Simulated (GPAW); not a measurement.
# Near-edge structure at the Li K edge of Li on a Na site in NaMoO2

Aim: near-edge spectra at the defect, next to it and farther off in Li on a Na site in NaMoO2.

Main program and level: GPAW 26.7.0; X-ray absorption from dipole matrix elements to empty bands, plane-wave PAW PBE.

## 1. The structure

The cell holds 16 atoms: 4 Mo, 1 Li, 3 Na and 8 O. Cell: a = 6.417 Å, b = 6.417 Å, c = 6.417 Å, α = 60.5°, β = 60.5°, γ = 60.5°. It derives from NaMoO2. Li on a Na site, neutral, in a 16-site supercell of NaMoO2.

As a file:

```
Mo Li Na O
1.0
    -3.23355    1.86689   -5.21932
     3.23355    1.86689   -5.21932
     0.00000   -3.73378   -5.21932
Mo Li Na O
4 1 3 8
Direct
  0.00000 0.00000 0.00000
  0.50000 0.00000 0.50000
  0.00000 0.50000 0.50000
  0.50000 0.50000 0.00000
  0.50000 0.50000 0.50000
  0.00000 0.50000 0.00000
  0.50000 0.00000 0.00000
  0.00000 0.00000 0.50000
  0.26510 0.26510 0.26510
  0.76510 0.26510 0.76510
  0.26510 0.76510 0.76510
  0.76510 0.76510 0.26510
  0.73490 0.73490 0.73490
  0.23490 0.73490 0.23490
  0.73490 0.23490 0.23490
  0.23490 0.23490 0.73490
```

## 2. Relaxation

Bond lengths around the absorber set the edge shape, so the atoms are relaxed before any spectrum.

File relax.py:

```python
import numpy as np
from ase import Atoms
from ase.parallel import parprint, paropen
from gpaw import GPAW, PW, FermiDirac, Mixer, MixerDif, setup_paths
from ase.optimize import BFGS

atoms = Atoms('Mo4LiNa3O8',
    cell=[[-3.2335508, 1.86689142, -5.21931681],
     [3.2335508, 1.86689142, -5.21931681],
     [0, -3.73378285, -5.21931681]],
    scaled_positions=[[0, 0, 0],
     [0.5, 0, 0.5],
     [0, 0.5, 0.5],
     [0.5, 0.5, 0],
     [0.5, 0.5, 0.5],
     [0, 0.5, 0],
     [0.5, 0, 0],
     [0, 0, 0.5],
     [0.265104, 0.265104, 0.265104],
     [0.765104, 0.265104, 0.765104],
     [0.265104, 0.765104, 0.765104],
     [0.765104, 0.765104, 0.265104],
     [0.734896, 0.734896, 0.734896],
     [0.234896, 0.734896, 0.234896],
     [0.734896, 0.234896, 0.234896],
     [0.234896, 0.234896, 0.734896]],
    pbc=True)
atoms.calc = GPAW(legacy_gpaw=True, mode=PW(450), xc='PBE', setups={},
    kpts={'size': (3, 3, 3), 'gamma': True}, occupations=FermiDirac(0.08),
    charge=0, mixer=Mixer(0.1, 5, 50), maxiter=150,
    convergence={'density': 0.0001}, txt='relax.txt')
steps = []
opt = BFGS(atoms, logfile='-')
opt.attach(lambda: steps.append([atoms.get_potential_energy(), float(np.linalg.norm(atoms.get_forces(), axis=1).max())]))
done = opt.run(fmax=0.06, steps=35)
out = dict(done=bool(done), steps=steps, frac=atoms.get_scaled_positions().tolist())
import json
with paropen('out.json', 'w') as f:
    json.dump(out, f)
```

Run with:

```
OMP_NUM_THREADS=1 mpirun -n 4 gpaw python relax.py
```

Numbers of over 12 decimals in the logs are rounded to 6 here.

Log:

```text
Input parameters:
  convergence: {density: 0.0001}
  kpts: {gamma: True,
         size: (3, 3, 3)}
  maxiter: 150
  mixer: {backend: pulay,
          beta: 0.1,
          method: separate,
          nmaxold: 5,
          weight: 50}
  mode: {ecut: 450.000000,
         name: pw}
  occupations: {fixmagmom: False,
                name: fermi-dirac,
                width: 0.08}
  xc: PBE

Initialize ...

[...]
14 O     0.02211   -0.01247   -0.03158
 15 O     0.00000    0.02546   -0.03123
Step     Time          Energy          fmax
BFGS:    0 22:31:40     -107.997871        0.952925
BFGS:    1 22:32:00     -108.083092        0.821518
BFGS:    2 22:32:26     -108.285343        0.212416
BFGS:    3 22:32:44     -108.292629        0.150560
BFGS:    4 22:32:58     -108.295460        0.135908
BFGS:    5 22:33:16     -108.302222        0.073129
BFGS:    6 22:33:29     -108.303785        0.040514
[key lines of the parts left out:]
Converged after 8 iterations.
Dipole moment: (0.000000, 0.000000, 0.000000) |e|*Ang
Free energy:   -108.303785
Fermi level: 7.78803
```

It took 2.5 min on 4 MPI ranks of Arm Neoverse V1, shared host; peak memory 0.27 GiB; 9.9 min of CPU time.

In 6 steps the energy fell by 312 meV (energies extrapolated to zero smearing) and the largest force to 0.041 eV/Å. Atom 10 (O; the text counts from 1, the script from 0) is among those that moved most, by 0.09 Å.

## 3. Ground state of the crystal

A plain self-consistent run shows whether there is a gap, which decides the set-up of the core-hole run.

File scf.py:

```python
import numpy as np
from ase import Atoms
from ase.parallel import parprint, paropen
from gpaw import GPAW, PW, FermiDirac, Mixer, MixerDif, setup_paths
from gpaw.test import gen
setup_paths.insert(0, '.')
gen('Li', name='nch1s', xcname='PBE', corehole=(1, 0, 0), write_xml=True)
from gpaw.mpi import world
world.barrier()

atoms = Atoms('Mo4LiNa3O8',
    cell=[[-3.2335508, 1.86689142, -5.21931681],
     [3.2335508, 1.86689142, -5.21931681],
     [0, -3.73378285, -5.21931681]],
    scaled_positions=[[0, 0, 0],
     [0.5, 1, 0.5],
     [1, 0.5, 0.5],
     [0.5, 0.5, 0],
     [0.5, 0.5, 0.5],
     [0, 0.5, 0],
     [0.5, 0, 0],
     [0, 0, 0.5],
     [0.2619426, 0.2619426, 0.261972],
     [0.7557608, 0.2686686, 0.7557369],
     [0.2686686, 0.7557608, 0.7557369],
     [0.7557474, 0.7557474, 0.2686978],
     [0.7380574, 0.7380574, 0.738028],
     [0.2442392, 0.7313314, 0.2442631],
     [0.7313314, 0.2442392, 0.2442631],
     [0.2442526, 0.2442526, 0.7313022]],
    pbc=True)
atoms.calc = calc = GPAW(legacy_gpaw=True, mode=PW(450), xc='PBE', setups={4: 'nch1s'},
    kpts={'size': (5, 5, 5), 'gamma': True}, occupations=FermiDirac(0.05),
    charge=0, mixer=Mixer(0.1, 5, 50), maxiter=150,
    convergence={'density': 0.0001}, txt='scf.txt')
energy = atoms.get_potential_energy() + calc.get_reference_energy()
ef = calc.get_fermi_level()
out = dict(energy=energy, fermi=ef, forces=atoms.get_forces().tolist())
parprint(f'all-electron energy {energy:.4f} eV, Fermi level {ef:.4f} eV')
ev = np.array([[calc.get_eigenvalues(k, s) for k in range(len(calc.get_ibz_k_points()))] for s in range(calc.get_number_of_spins())])
out['homo'], out['lumo'], out['counts'] = ev[ev < ef].max(), ev[ev > ef].min(), sorted(set((ev < ef).sum((0, 2)).tolist()))
out['filled'] = (ev[:, 0] < ef).sum(1).tolist()
import json
with paropen('out.json', 'w') as f:
    json.dump(out, f)
```

Run with:

```
OMP_NUM_THREADS=1 mpirun -n 4 gpaw python scf.py
```

Log:

```text
Input parameters:
  convergence: {density: 0.0001}
  kpts: {gamma: True,
         size: (5, 5, 5)}
  maxiter: 150
  mixer: {backend: pulay,
          beta: 0.1,
          method: separate,
          nmaxold: 5,
          weight: 50}
  mode: {ecut: 450.000000,
         name: pw}
  occupations: {fixmagmom: False,
                name: fermi-dirac,
                width: 0.05}
  setups: {4: nch1s}
  xc: PBE

Initialize ...

[... PAW data sets ...]

Reference energy: -470321.728272  # eV

Spin-paired calculation

[... convergence settings ...]
Symmetries present (total): 4
  [... symmetry matrices ...]

125 k-points: 5 x 5 x 5 Monkhorst-Pack grid
39 k-points in the irreducible part of the Brillouin zone
       k-points in crystal coordinates                weights
   0:     0.00000000    0.00000000    0.00000000          1/125
   1:     0.00000000    0.00000000    0.20000000          2/125
   2:     0.00000000    0.00000000    0.40000000          2/125
   3:     0.20000000   -0.20000000    0.00000000          2/125
   4:     0.20000000   -0.20000000    0.20000000          4/125
   5:     0.20000000   -0.20000000    0.40000000          4/125
   6:     0.20000000    0.00000000   -0.40000000          4/125
   7:     0.20000000    0.00000000   -0.20000000          4/125
   8:     0.20000000    0.00000000    0.00000000          4/125
   9:     0.20000000    0.00000000    0.20000000          4/125
          ...
  38:     0.40000000    0.40000000    0.40000000          2/125

Wave functions: Plane wave expansion
  Cutoff energy: 450.000 eV
  Number of coefficients (min, max): 4075, 4116
  Pulay-stress correction: 0.000000 eV/Ang^3 (de/decut=0.000000)
  Using FFTW library
  Wavefunction extrapolation:
    Improved wavefunction reuse through dual PAW basis

Occupation numbers: Fermi-Dirac:
  width: 0.0500  # eV

Eigensolver
   Davidson(niter=2)

Densities:
  Coarse grid: 32*32*32 grid
  Fine grid: 64*64*64 grid
  Total Charge: 0.000000

Density mixing:
  Method: separate
  Backend: pulay
  Linear mixing parameter: 0.1
  old densities: 5
  Width of damping distribution: 1.1
  Damping of long wavelength oscillations: 50

[... Hamiltonian set-up ...]
Number of atoms: 16
Number of atomic orbitals: 109
Number of bands in calculation: 80
Number of valence electrons: 126
Bands to converge: occupied

... initialized

Initializing position-dependent things.

Density initialized from atomic densities
Creating initial wave functions:
  80 bands from LCAO basis set

             Mo

         Na      Na
           Na
            O Mo

         O       O

           O
            LiO

        OMo     OMo

             O

Atomic positions and initial magnetic moments

Positions:
   0 Mo     0.000000    0.000000    0.000000    ( 0.0000,  0.0000,  0.0000)
   1 Mo     1.616775    0.933446  -10.438634    ( 0.0000,  0.0000,  0.0000)
   2 Mo    -1.616775    0.933446  -10.438634    ( 0.0000,  0.0000,  0.0000)
   3 Mo     0.000000    1.866891   -5.219317    ( 0.0000,  0.0000,  0.0000)
   4 Li     0.000000   -0.000000   -7.828975    ( 0.0000,  0.0000,  0.0000)
   5 Na     1.616775    0.933446   -2.609658    ( 0.0000,  0.0000,  0.0000)
   6 Na    -1.616775    0.933446   -2.609658    ( 0.0000,  0.0000,  0.0000)
[...]
13 O      1.575037    0.909259   -6.366699    ( 0.0000,  0.0000,  0.0000)
  14 O     -1.575037    0.909259   -6.366699    ( 0.0000,  0.0000,  0.0000)
  15 O     -0.000000   -1.818537   -6.366561    ( 0.0000,  0.0000,  0.0000)

Unit cell:
           periodic     x           y           z      points  spacing
  1. axis:    yes   -3.233551    1.866891   -5.219317    32     0.1648
  2. axis:    yes    3.233551    1.866891   -5.219317    32     0.1648
  3. axis:    yes    0.000000   -3.733783   -5.219317    32     0.1648

  Lengths:   6.417352   6.417352   6.417352
  Angles:   60.513561  60.513561  60.513561

Effective grid spacing dv^(1/3) = 0.1794

iter:   1  -125.073015
iter:   2  -114.555592   -0.50  -1.04
iter:   3  -108.561883   -0.25  -1.17
iter:   4  -108.522365   -1.35  -1.42
iter:   5  -108.708755   -1.80  -1.46
iter:   6  -108.240828   -1.69  -1.50
iter:   7  -108.198783   -2.06  -2.20
iter:   8  -108.187211c  -3.51  -2.28
iter:   9  -108.194481c  -3.91  -2.38
iter:  10  -108.187036c  -3.47  -2.34
iter:  11  -108.185040c  -4.00  -2.67
iter:  12  -108.181629c  -4.22  -2.76
iter:  13  -108.181630c  -5.39  -3.07
iter:  14  -108.181737c  -5.08  -3.13
[...]
iter:  18  -108.181695c  -6.69  -3.78
iter:  19  -108.181673c  -6.81  -3.76
iter:  20  -108.181675c  -6.90  -3.97
iter:  21  -108.181674c  -7.60c -3.98
iter:  22  -108.181679c  -7.44c -4.05c

Converged after 22 iterations.

Dipole moment: (0.000000, 0.000000, -0.000000) |e|*Ang

Energy contributions relative to reference atoms: (reference = -470321.728272)

Kinetic:        -50.613859
Potential:      +26.091448
External:        +0.000000
XC:             -81.612372
Entropy (-ST):   -0.084403
Local:           -2.004693
SIC:             +0.000000
--------------------------
Free energy:   -108.223881
Extrapolated:  -108.181679

Showing only first 2 kpts
 Kpt  Band  Eigenvalues  Occupancy
  0    61      6.89241    2.00000
  0    62      7.99256    0.02779
  0    63      8.19607    0.00048
  0    64      8.19660    0.00048

  1    61      7.08577    2.00000
  1    62      8.01683    0.01719
  1    63      8.04422    0.00998
  1    64      8.07047    0.00591

Fermi level: 7.77944

No gap
No difference between direct/indirect transitions

Forces in eV/Ang:
  0 Mo    0.00000    0.00000    0.00000
  1 Mo    0.00000    0.00000    0.00000
  2 Mo    0.00000    0.00000    0.00000
  3 Mo    0.00000    0.00000    0.00000
  4 Li    0.00000    0.00000    0.00000
  5 Na    0.00000    0.00000    0.00000
  6 Na   -0.00000    0.00000    0.00000
[...]
13 O    -0.01168   -0.00629   -0.05020
 14 O     0.01168   -0.00629   -0.05020
 15 O     0.00000    0.01331   -0.04981
Scalar-relativistic atomic PBE calculation for Li (Lithium, Z=3)
Core hole in 1s state (1s occupation: 2.0)
300 radial gridpoints.
|------------------------------------------------|
|------------------------------------------------|
[... the atom generator's iteration count ...]

Energy contributions:
-------------------------
Kinetic:       +7.404214
XC:            -1.787076
Potential:    -13.069454
-------------------------
Total:         -7.452316

state      eigenvalue         ekin         rmax
-----------------------------------------------
1s^2.0 :    -1.905612     3.585908        0.361
2s^1.0 :    -0.105634     0.232398        3.134
2p^0.0 :    -0.040062     0.135543        3.841
-----------------------------------------------
(units: Bohr and Hartree)

Generating PAW setup
Kinetic energy of the core from tauc = 7.172750
Cutoffs:
rc(s)=2.000
rc(p)=2.000
rc(d)=2.000
rc(vbar)=1.800
rc(comp)=2.000
rc(nct)=2.000

Kinetic energy of the core states: 7.171816
Charge: 0.0
Core electrons: 2.0
Valence electrons: 1.0
Pseudo-core charge: 0.160290
Shape function alpha=2.500
Pseudo-electron charge 1.157039
state    eigenvalue         norm
--------------------------------
2s(1) :    -0.105634     0.996748
*s    :     0.894366
2p(0) :    -0.040062     0.995801
*p    :     0.959938
*d    :     0.000000
--------------------------------

Diagonalizing with gridspacing h=0.050

state   all-electron     PAW
-------------------------------
2s:      -0.105634    -0.105613
2p:      -0.040062    -0.039956
*d:                    0.026585
*f:                    0.060870
-------------------------------
all-electron energy -470429.9100 eV, Fermi level 7.7794 eV
```

Wall time 2.2 min (4 MPI ranks); peak memory 0.38 GiB; 9 min of CPU time.

The mesh shows no gap, so the system is treated as a metal and the core electron is put at the Fermi level (neutral cell).

## 4. Cell without a hole, the energy reference

The photon energy needs a difference of total energies, so the cell and mesh of the coming hole run are first run without a hole.

Changes to scf.py since step 3:

```diff
@@ -15,4 +15,4 @@
     scaled_positions=[[0, 0, 0],
-     [0.5, 1, 0.5],
-     [1, 0.5, 0.5],
+     [0.5, 0, 0.5],
+     [0, 0.5, 0.5],
      [0.5, 0.5, 0],
@@ -32,3 +32,3 @@
 atoms.calc = calc = GPAW(legacy_gpaw=True, mode=PW(450), xc='PBE', setups={4: 'nch1s'},
-    kpts={'size': (5, 5, 5), 'gamma': True}, occupations=FermiDirac(0.05),
+    kpts={'size': (4, 4, 4), 'gamma': True}, occupations=FermiDirac(0.1),
     charge=0, mixer=Mixer(0.1, 5, 50), maxiter=150,
```

Log:

```text
Input parameters:
  convergence: {density: 0.0001}
  kpts: {gamma: True,
         size: (4, 4, 4)}
  maxiter: 150
  mixer: {backend: pulay,
          beta: 0.1,
          method: separate,
          nmaxold: 5,
          weight: 50}
  mode: {ecut: 450.000000,
         name: pw}
  occupations: {fixmagmom: False,
                name: fermi-dirac,
                width: 0.1}
  setups: {4: nch1s}
  xc: PBE

Initialize ...
[...]
2s(1) :    -0.105634     0.996748
*s    :     0.894366
2p(0) :    -0.040062     0.995801
*p    :     0.959938
*d    :     0.000000
--------------------------------

Diagonalizing with gridspacing h=0.050

state   all-electron     PAW
-------------------------------
2s:      -0.105634    -0.105613
2p:      -0.040062    -0.039956
*d:                    0.026585
*f:                    0.060870
-------------------------------
all-electron energy -470429.9003 eV, Fermi level 7.7402 eV
[key lines of the parts left out:]
Converged after 20 iterations.
Dipole moment: (0.000000, 0.000000, -0.000000) |e|*Ang
Free energy:   -108.348723
Fermi level: 7.74018
```

Elapsed: 79 s, on 4 MPI ranks; peak memory 0.34 GiB; 5.3 min of CPU time.

Reference energy: -470429.900 eV with the cores included.

(Continued in part 2 of 3.)

[Banner, clock and machine lines of the logs are left out without a mark of their own.]

[Logs are printed without paths, hosts, clocks, repeated set-up lines and the standing remarks that a program may print on its own settings, such as how far it seeks lower states.]

[Hosts, paths, dates, database ids (printed as entryN), source tags and the programs' standing remarks are cut or masked in the printed files.]

[Lists of maxima count a maximum above −3 eV only where it reaches 4 % of the highest in the window and stands out from its surroundings by 2 % of it (1.5 % where it reaches 55 %); shoulders and weaker maxima are passed over, and of the rest the first, up to two pre-edge ones and the few strongest are named.]
